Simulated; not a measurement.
# Charge state 0 of Li_i (void) in BP (F-43m), part 2 of 2

Aim: the structure, spin and electronic states of Li_i (void) in BP (F-43m) with charge 0. The model is a cell of 54 host atoms with 1 Li put in.

Plane-wave PAW DFT, r2SCAN; relaxation and single points of a defect supercell.

So far: The structure; Relaxing the atoms, r2SCAN.

### 3. Single point on the relaxed structure

Level of this step: plane-wave PAW DFT, r2SCAN; single point of a neutral defect supercell on the structure relaxed with r2SCAN; PAW set soft_1.

This run also reports how far each state near the gap is spread, and the spin density at the nuclei.

Input file q0_M1.point/input.yaml:

```yaml
crystal:
  checkpoint: "../q0_M1.relax.run"
  host: checkpoint
basis:
  ecutwfc: 500
  xc_grid: 2
hamiltonian:
  xc: r2scan
  pseudopotentials: { kind: paw, paw: { folder: soft_1 } }
kpoints:
  mp_grid: { grid: [2, 2, 2], shift: [0.5, 0.5, 0.5] }
magnetization:
  spin_polarized: true
  initial_magnetization: 1
  spin_locking: { lock_magnetization: hard }
scf:
  occupations: { method: fixed }
  max_iter: 100
output:
  forces: true
  eigenvalues: true
  charged_corrections:
    epsilon: 9.31
    static_epsilon: 9.42
    defect_position: [0.75, 0.083333, 0.75]
  eigenstates: { localisation: true }
  populations: true
  efg: {}
  band_densities: [{ bands: [v1, v1] }, { bands: [c1, c1] }]
  write_density: true
  write_potential: true
  volumetric_format: npy
checkpoint:
  read: "../q0_M1.relax.run"
  write: "../q0_M1.point.run"
  compress: false
  write_wavefunctions: false
  write_every: 100000
```

The run is started by

```
> dft run input.yaml --threads 4 --pin off --max-ram 7536MiB --backend cpu --events-out ev --progress --plain --runs-dir out
```

Numbers of over 12 decimals in the logs are rounded to 6 here.

Log:

```text
[...]
crystal.checkpoint: the structure is that of <dir>, a `relax` run, at its step 6: its result, under r2scan at a charge of 0 e; 55 atoms read, 0 with a starting moment; crystal.structure_sha256 for this input is
[...]
Crystal: 55 atoms, lattice volume = 630.129 Å³
Basis set: ecut = 500 eV, 16049 PW (Γ), exchange–correlation on 144×144×144 points (8 copies of the dense FFT grid, shifted against one another)
Bands: 165, of which v1, the nominal top of the filled ones, is band 110 counted from 1 (109 counted from 0)
Symmetry: 1 space group operations
[...]
k-points: 4 of 8 (time reversal used)
[...]
Stability of the state it starts from, as read at its close in the collinear treatment: not read, because the mixer in use, unlike msr1, does not test its closes by its own steps (another_mixer); its run was given moments
Starting moments: Σ|m| = 1 μB on 55 of 55 sites; this step starts from the density that it was given
[...]
SCF iter   1: F=—  HF=-24953.715641 eV  |F-HF|=—  |Δ(HF+E_count)|=         —  Δρ=3.86e-7 (↑3.86e-7 ↓3.74e-7)  dr2=3.73e-9  dr2_τ=1.32e-11  dr2_m=1.61e-11  M=1.000 μB ∫|m|=1.012 μB  β_m=1.20  ethr=5.41e-12  ⟨swp⟩=3.1  Hψ=3091  notcnv=0
[...]
SCF iter   2: F=-24953.715641 eV  HF=-24953.715641 eV  |F-HF|=3.53e-10  |Δ(HF+E_count)|=  4.47e-10  Δρ=2.91e-7 (↑2.91e-7 ↓2.90e-7)  dr2=2.17e-9  dr2_τ=7.69e-12  dr2_m=3.44e-12  M=1.000 μB ∫|m|=1.012 μB  ethr=1.70e-12  ⟨swp⟩=7.4  Hψ=5364  notcnv=0
SCF 1 converged in 2 iterations: F = -24953.715641 eV  dr2 = 2.17e-9
[...]
this state was not tested for a lower state beside it, because the mixer in use, unlike msr1, does not test its closes by its own steps (another_mixer; see scf.mixing.algorithm and scf.lower_state_search)
SCF converged after 2 iterations
Magnetization: 1.0000 μB (110.0000 up, 109.0000 down)
Absolute magnetization: 1.0135 μB (∫|ρ↑−ρ↓|, with the PAW one-centre terms)
[...]
Per-site moments (μB) at R_I (Å): [(0.00548535, 0.805723), (0.00447933, 0.807200), (0.00657552, 0.804710), [... 52 left out ...]
Free energy (F): -24953.715641 eV
[...]
Internal energy: -24953.715641 eV  (E = F + TS)
E sigma→0 (E₀):  -24953.715641 eV
Fermi energy:    11.020210 (↑ 11.021837, ↓ 9.064485) eV
[...]
--- Forces (eV/Å), atoms counted from 1 ---
  atom   1  B      0.00395463     0.00174566    -0.00309428
  atom   2  P     -0.01027464     0.00082241     0.00946472
  [... 2 atoms left out ...]
  atom   5  B      0.00881337     0.01269954    -0.01353867
  [... 18 atoms left out ...]
  atom  24  P     -0.00016720     0.01813669    -0.01296906
  [... 11 atoms left out ...]
  atom  36  P     -0.00602952     0.01145629    -0.00258183
  atom  37  B      0.01387442    -0.01030714    -0.00374157
  [... 2 atoms left out ...]
  atom  40  P      0.01266333    -0.01341828     0.00336868
  atom  41  B      0.00661293    -0.01524818     0.00508157
  [... 5 atoms left out ...]
  atom  47  B     -0.01045202    -0.00609448     0.00751812
  [... 4 atoms left out ...]
  atom  52  P     -0.00170746    -0.00379264     0.00808813
  [... 1 atom left out ...]
  atom  54  P     -0.01848054     0.00398141     0.01629912
  atom  55  Li    -0.00284779     0.00349948     0.00281847
  max |Σ_I F_I| component: 1.78e-3 eV/Å
--- PAW observables at the nuclei: V_zz in 10²¹ V/m², potentials from the cell's mean, atoms counted from 1 ---
  [... 8 lines on atoms farther from the defect left out ...]
  atom   5  B  V_zz =    -0.467806   η = 0.1427   by run symmetry: allowed
            electrostatic potential = -325.623850 V   contact ρ = 485.173802 e/Å³   contact ρ_s (e/Å³): all electrons +0.143646, valence +0.134205
  [... 36 lines on atoms farther from the defect left out ...]
  atom  24  P  V_zz =    -1.711997   η = 0.9800   by run symmetry: allowed
[...]
atom  36  P  V_zz =    -1.890216   η = 0.9895   by run symmetry: allowed
[...]
atom  37  B  V_zz =    -0.467047   η = 0.1514   by run symmetry: allowed
[...]
atom  40  P  V_zz =    -1.707140   η = 0.9790   by run symmetry: allowed
[...]
atom  41  B  V_zz =    -0.408550   η = 0.0169   by run symmetry: allowed
[...]
atom  47  B  V_zz =    -0.468071   η = 0.1509   by run symmetry: allowed
[...]
atom  52  P  V_zz =    -1.888263   η = 0.9883   by run symmetry: allowed
[...]
atom  54  P  V_zz =    -1.708669   η = 0.9837   by run symmetry: allowed
[...]
atom  55  Li V_zz =    +0.006302   η = 0.0365   by run symmetry: allowed
[...]
--- Band table (eV; the first three rows and the last of 8) ---
[...]
[... further k-points left out ...]
--- Löwdin populations: 55 sites ---
  site symbol       q [e]    m [muB]
     0      B      3.6434     0.0160
     1      P      4.2957     0.0138
  [... 2 atoms left out ...]
     4      B      3.6993     0.0210
  [... 18 atoms left out ...]
    23      P      4.3459     0.0182
  [... 11 atoms left out ...]
    35      P      4.3461     0.0173
    36      B      3.6994     0.0210
  [... 2 atoms left out ...]
    39      P      4.3461     0.0182
    40      B      3.6982     0.0180
  [... 5 atoms left out ...]
    46      B      3.6996     0.0211
  [... 4 atoms left out ...]
    51      P      4.3459     0.0173
  [... 1 atom left out ...]
    53      P      4.3463     0.0182
    54     Li      2.2195     0.0010
  spilling = 0.008950 (of n_electrons = 219.000000)
--- Band densities, each state counted as filled ---
  window                                       electrons  max residual (eV)  cut levels
  bands: [v1, v1]                    1.000000 + 1.000000             1.0e-5           0
  bands: [c1, c1]                    1.000000 + 1.000000             1.9e-4           0
```

Elapsed: 63 s, on 4 threads of Arm Neoverse V1, shared host; peak memory 3 GiB; 4.1 min of CPU time.

From eigenstates.tsv, first k-point; energies on the run's zero. The participation number counts the atoms that a state is spread over, of 55; bands count from 0.

| spin | band | energy (eV) | occupation | participation | largest share on | share |
| --- | --- | --- | --- | --- | --- | --- |
| down | 103 | 7.770 | 1.00 | 46.7 | P30 | 0.03 |
| down | 104 | 8.105 | 1.00 | 53.9 | B33 | 0.02 |
| down | 105 | 8.105 | 1.00 | 53.9 | B33 | 0.02 |
| down | 106 | 8.306 | 1.00 | 53.6 | B33 | 0.02 |
| down | 107 | 9.064 | 1.00 | 53.6 | B15 | 0.02 |
| down | 108 | 9.065 | 1.00 | 53.6 | B27 | 0.02 |
| down | 109 | 11.090 | 0.00 | 53.8 | P24 | 0.02 |
| down | 110 | 11.100 | 0.00 | 53.9 | P24 | 0.02 |
| down | 111 | 11.149 | 0.00 | 53.9 | P22 | 0.03 |
| down | 112 | 11.435 | 0.00 | 49.1 | P24 | 0.03 |
| down | 113 | 11.442 | 0.00 | 49.9 | B17 | 0.03 |
| up | 104 | 8.091 | 1.00 | 53.9 | B33 | 0.02 |
| up | 105 | 8.092 | 1.00 | 53.9 | B33 | 0.02 |
| up | 106 | 8.281 | 1.00 | 53.5 | B33 | 0.02 |
| up | 107 | 9.050 | 1.00 | 53.6 | B15 | 0.02 |
| up | 108 | 9.051 | 1.00 | 53.6 | B27 | 0.02 |
| up | 109 | 11.022 | 1.00 | 53.7 | P24 | 0.03 |
| up | 110 | 11.055 | 0.00 | 53.8 | P24 | 0.02 |
| up | 111 | 11.103 | 0.00 | 53.8 | P22 | 0.03 |
| up | 112 | 11.369 | 0.00 | 48.7 | P54 | 0.03 |
| up | 113 | 11.396 | 0.00 | 49.6 | B17 | 0.03 |
| up | 114 | 11.444 | 0.00 | 49.3 | P42 | 0.03 |

Valence electrons by atom (Löwdin), nearest atoms first, with the excess over far atoms of the same element, which can also hold differences between inequivalent host sites (the log counts sites from 0):

```csv
atom,distance from the centre (Å),electrons,excess
Li55,0.00,2.220,-
B5,2.01,3.699,0.056
B37,2.01,3.699,0.056
B47,2.01,3.700,0.056
B41,2.01,3.698,0.055
P54,2.32,4.346,0.054
P40,2.32,4.346,0.053
P24,2.32,4.346,0.053
```

The atoms' spheres hold 0.28 of the 1 μB, none over 0.01 μB.

Isotropic hyperfine couplings from the contact spin densities (Fermi contact term with core polarisation, no dipolar part), the largest:

```csv
atom,isotope,distance from the centre (Å),contact spin density (e/Å³),A (MHz)
P50,31P,5.07,0.200,53.6
P4,31P,5.07,0.199,53.4
P30,31P,5.07,0.199,53.3
P22,31P,2.32,0.139,37.2
P2,31P,5.07,0.135,36.2
P52,31P,2.32,0.135,36.2
P36,31P,2.32,0.135,36.2
P44,31P,5.07,0.132,35.4
P12,31P,5.07,0.131,35.2
P54,31P,2.32,0.130,35.0
```

Valence density in the ac plane at fractional y = 0.083, through the centre, with atoms of Li within 0.45 Å of it. It is the smooth field of the valence electrons, not physical close to the nuclei.

Values in e/Å³, 13 rows by 16 columns, each cell a mean:
```
0.6 0.2 0.1 0.2 0.6 0.7 0.3 0.1 0.2 0.4 0.7 0.4 0.2 0.1 0.3 0.7
0.3 0.2 0.1 0.2 0.2 0.3 0.2 0.2 0.1 0.2 0.3 0.3 0.2 0.1 0.2 0.2
0.1 0.1 0.1 0.2 0.1 0.1 0.1 0.1 0.1 0.2 0.2 1.9 1.6 0.2 0.2 0.1
0.2 0.1 0.1 0.2 0.4 0.2 0.1 0.1 0.2 0.4 0.3 1.5 3.9 0.4 0.3 0.4
0.5 0.2 0.1 0.3 0.6 0.6 0.3 0.1 0.2 0.5 0.7 0.4 0.2 0.2 0.4 0.7
0.4 0.3 0.2 0.2 0.3 0.4 0.3 0.2 0.1 0.2 0.4 0.3 0.2 0.1 0.2 0.3
0.1 0.1 0.1 0.1 0.1 0.1 0.1 0.1 0.1 0.1 0.1 0.1 0.1 0.1 0.1 0.1
0.1 0.0 0.1 0.2 0.3 0.1 0.1 0.1 0.2 0.3 0.2 0.1 0.0 0.1 0.3 0.2
0.4 0.1 0.1 0.3 0.6 0.5 0.2 0.1 0.2 0.5 0.6 0.3 0.1 0.1 0.4 0.7
0.5 0.3 0.1 0.2 0.4 0.6 0.3 0.2 0.2 0.3 0.6 0.4 0.2 0.1 0.2 0.5
0.2 0.2 0.1 0.1 0.2 0.2 0.2 0.1 0.1 0.1 0.2 0.2 0.1 0.1 0.1 0.2
0.1 0.1 0.1 0.2 0.2 0.1 0.1 0.1 0.2 0.2 0.1 0.1 0.1 0.1 0.2 0.2
0.3 0.1 0.1 0.3 0.5 0.4 0.1 0.1 0.2 0.5 0.5 0.2 0.1 0.1 0.4 0.5
```
Columns run along a (9.6 Å), rows up along c (9.6 Å). Atoms in or near the plane, at fractional coordinates: Li at (0.75, 0.75).

Electrostatic potential energy in the ac plane at fractional y = 0.083, through the centre, with atoms of Li within 0.45 Å of it. With pseudopotentials it is smooth inside the atoms' cores, unlike the true potential.

Values in eV, 13 rows by 16 columns, each cell a mean:
```
 2 10 11 10  2 -1  8 11 11  6 -1  6 11 11  9  0
 9 10 10 10 10  9 10 11 10 10  7  6  9 10 10 10
12 12 12 10 11 12 12 12 11 10  5 -4 -1  8 10 11
11 12 12  9  7 10 12 12 10  7  6 -2 -5  1  7  7
 3 10 12  9  0  0  9 12 10  4 -2  6  5  6  6 -2
 6  9 10 10  9  6  9 10 10  9  6  7 10 10 10  7
11 12 11 10 11 12 12 11 10 10 11 11 12 11 10 11
12 12 12 10  9 11 12 12 11  9 10 12 12 11 10 10
 6 11 12  9  1  3 10 12 10  3  0  9 12 11  7 -1
 3 10 11 10  6  2  8 11 10  8  2  6 10 11 10  3
10 11 11 10 11 11 11 11 10 10 11 11 11 10 10 11
12 12 12 11 10 12 12 12 11 10 11 12 12 11 10 11
 9 12 12  9  3  7 11 12 10  4  4 10 12 11  7  3
```
Columns run along a (9.6 Å; values clipped at the 3rd and 97th percentile), rows up along c (9.6 Å). Atoms in or near the plane, at fractional coordinates: Li at (0.75, 0.75).

From the caveats of place-levels on the r2SCAN run of this state at a 2×2×2 shifted mesh, each cut to its opening words:

- charge 0 (1 μB): flagged: stability check not made

### 4. Summary of results

| Property | Result |
| --- | --- |
| charge | 0 |
| total moment | 1.00 μB, locked in the input |
| energy gained in the first finished relaxation of this state as set up | 1.76 eV, from the start as set up |
| largest displacement from the places given at the start | 0.05 Å |
| neighbours of Li55 | B 2.01, B 2.01, B 2.01, B 2.01, P 2.32, P 2.32, P 2.32, P 2.32, P 2.32, P 2.32 Å |
| states at the filling edge | highest filled above lowest empty |

In words: At charge 0 the cell relaxes by 1.76 eV from its start (a figure that depends in part on that start) in its first finished relaxation; after the last one (r2SCAN) atoms stand up to 0.05 Å from the places given at the start. place-levels (r2SCAN) holds charge 0 at 1 μB, and puts (+1/0) at 1.42 eV above the valence top, with a gap of 1.41 eV. The energy fell by 1.760 eV from the randomly displaced start; against the sites as typed, P24 ends farthest off, by 0.05 Å, once the mean shift is taken out. Under r2SCAN at a 2×2×2 shifted mesh, the highest filled level lies above the lowest empty one, over k-points or spin channels, which fixed occupations don't describe. Under r2SCAN the spin or a carrier reads as spread out; as far as it is, those hyperfine couplings shrink as the cell grows and aren't those of a centre alone. What this leaves open: r2SCAN makes the gap too small and tends to spread out bound carriers.

[Logs are printed without paths, hosts, clocks, repeated set-up lines and the standing remarks that a program may print on its own settings, such as how far it seeks lower states.]

[Hosts, paths, dates, database ids (printed as entryN), source tags and the programs' standing remarks are cut or masked in the printed files.]

[A defect's name tells the site on which it was built; relaxed atoms can leave that site.]

[For some hosts the program warned that the k-mesh of the response run may be too coarse for force constants and the static dielectric constant; such warnings are not shown here.]
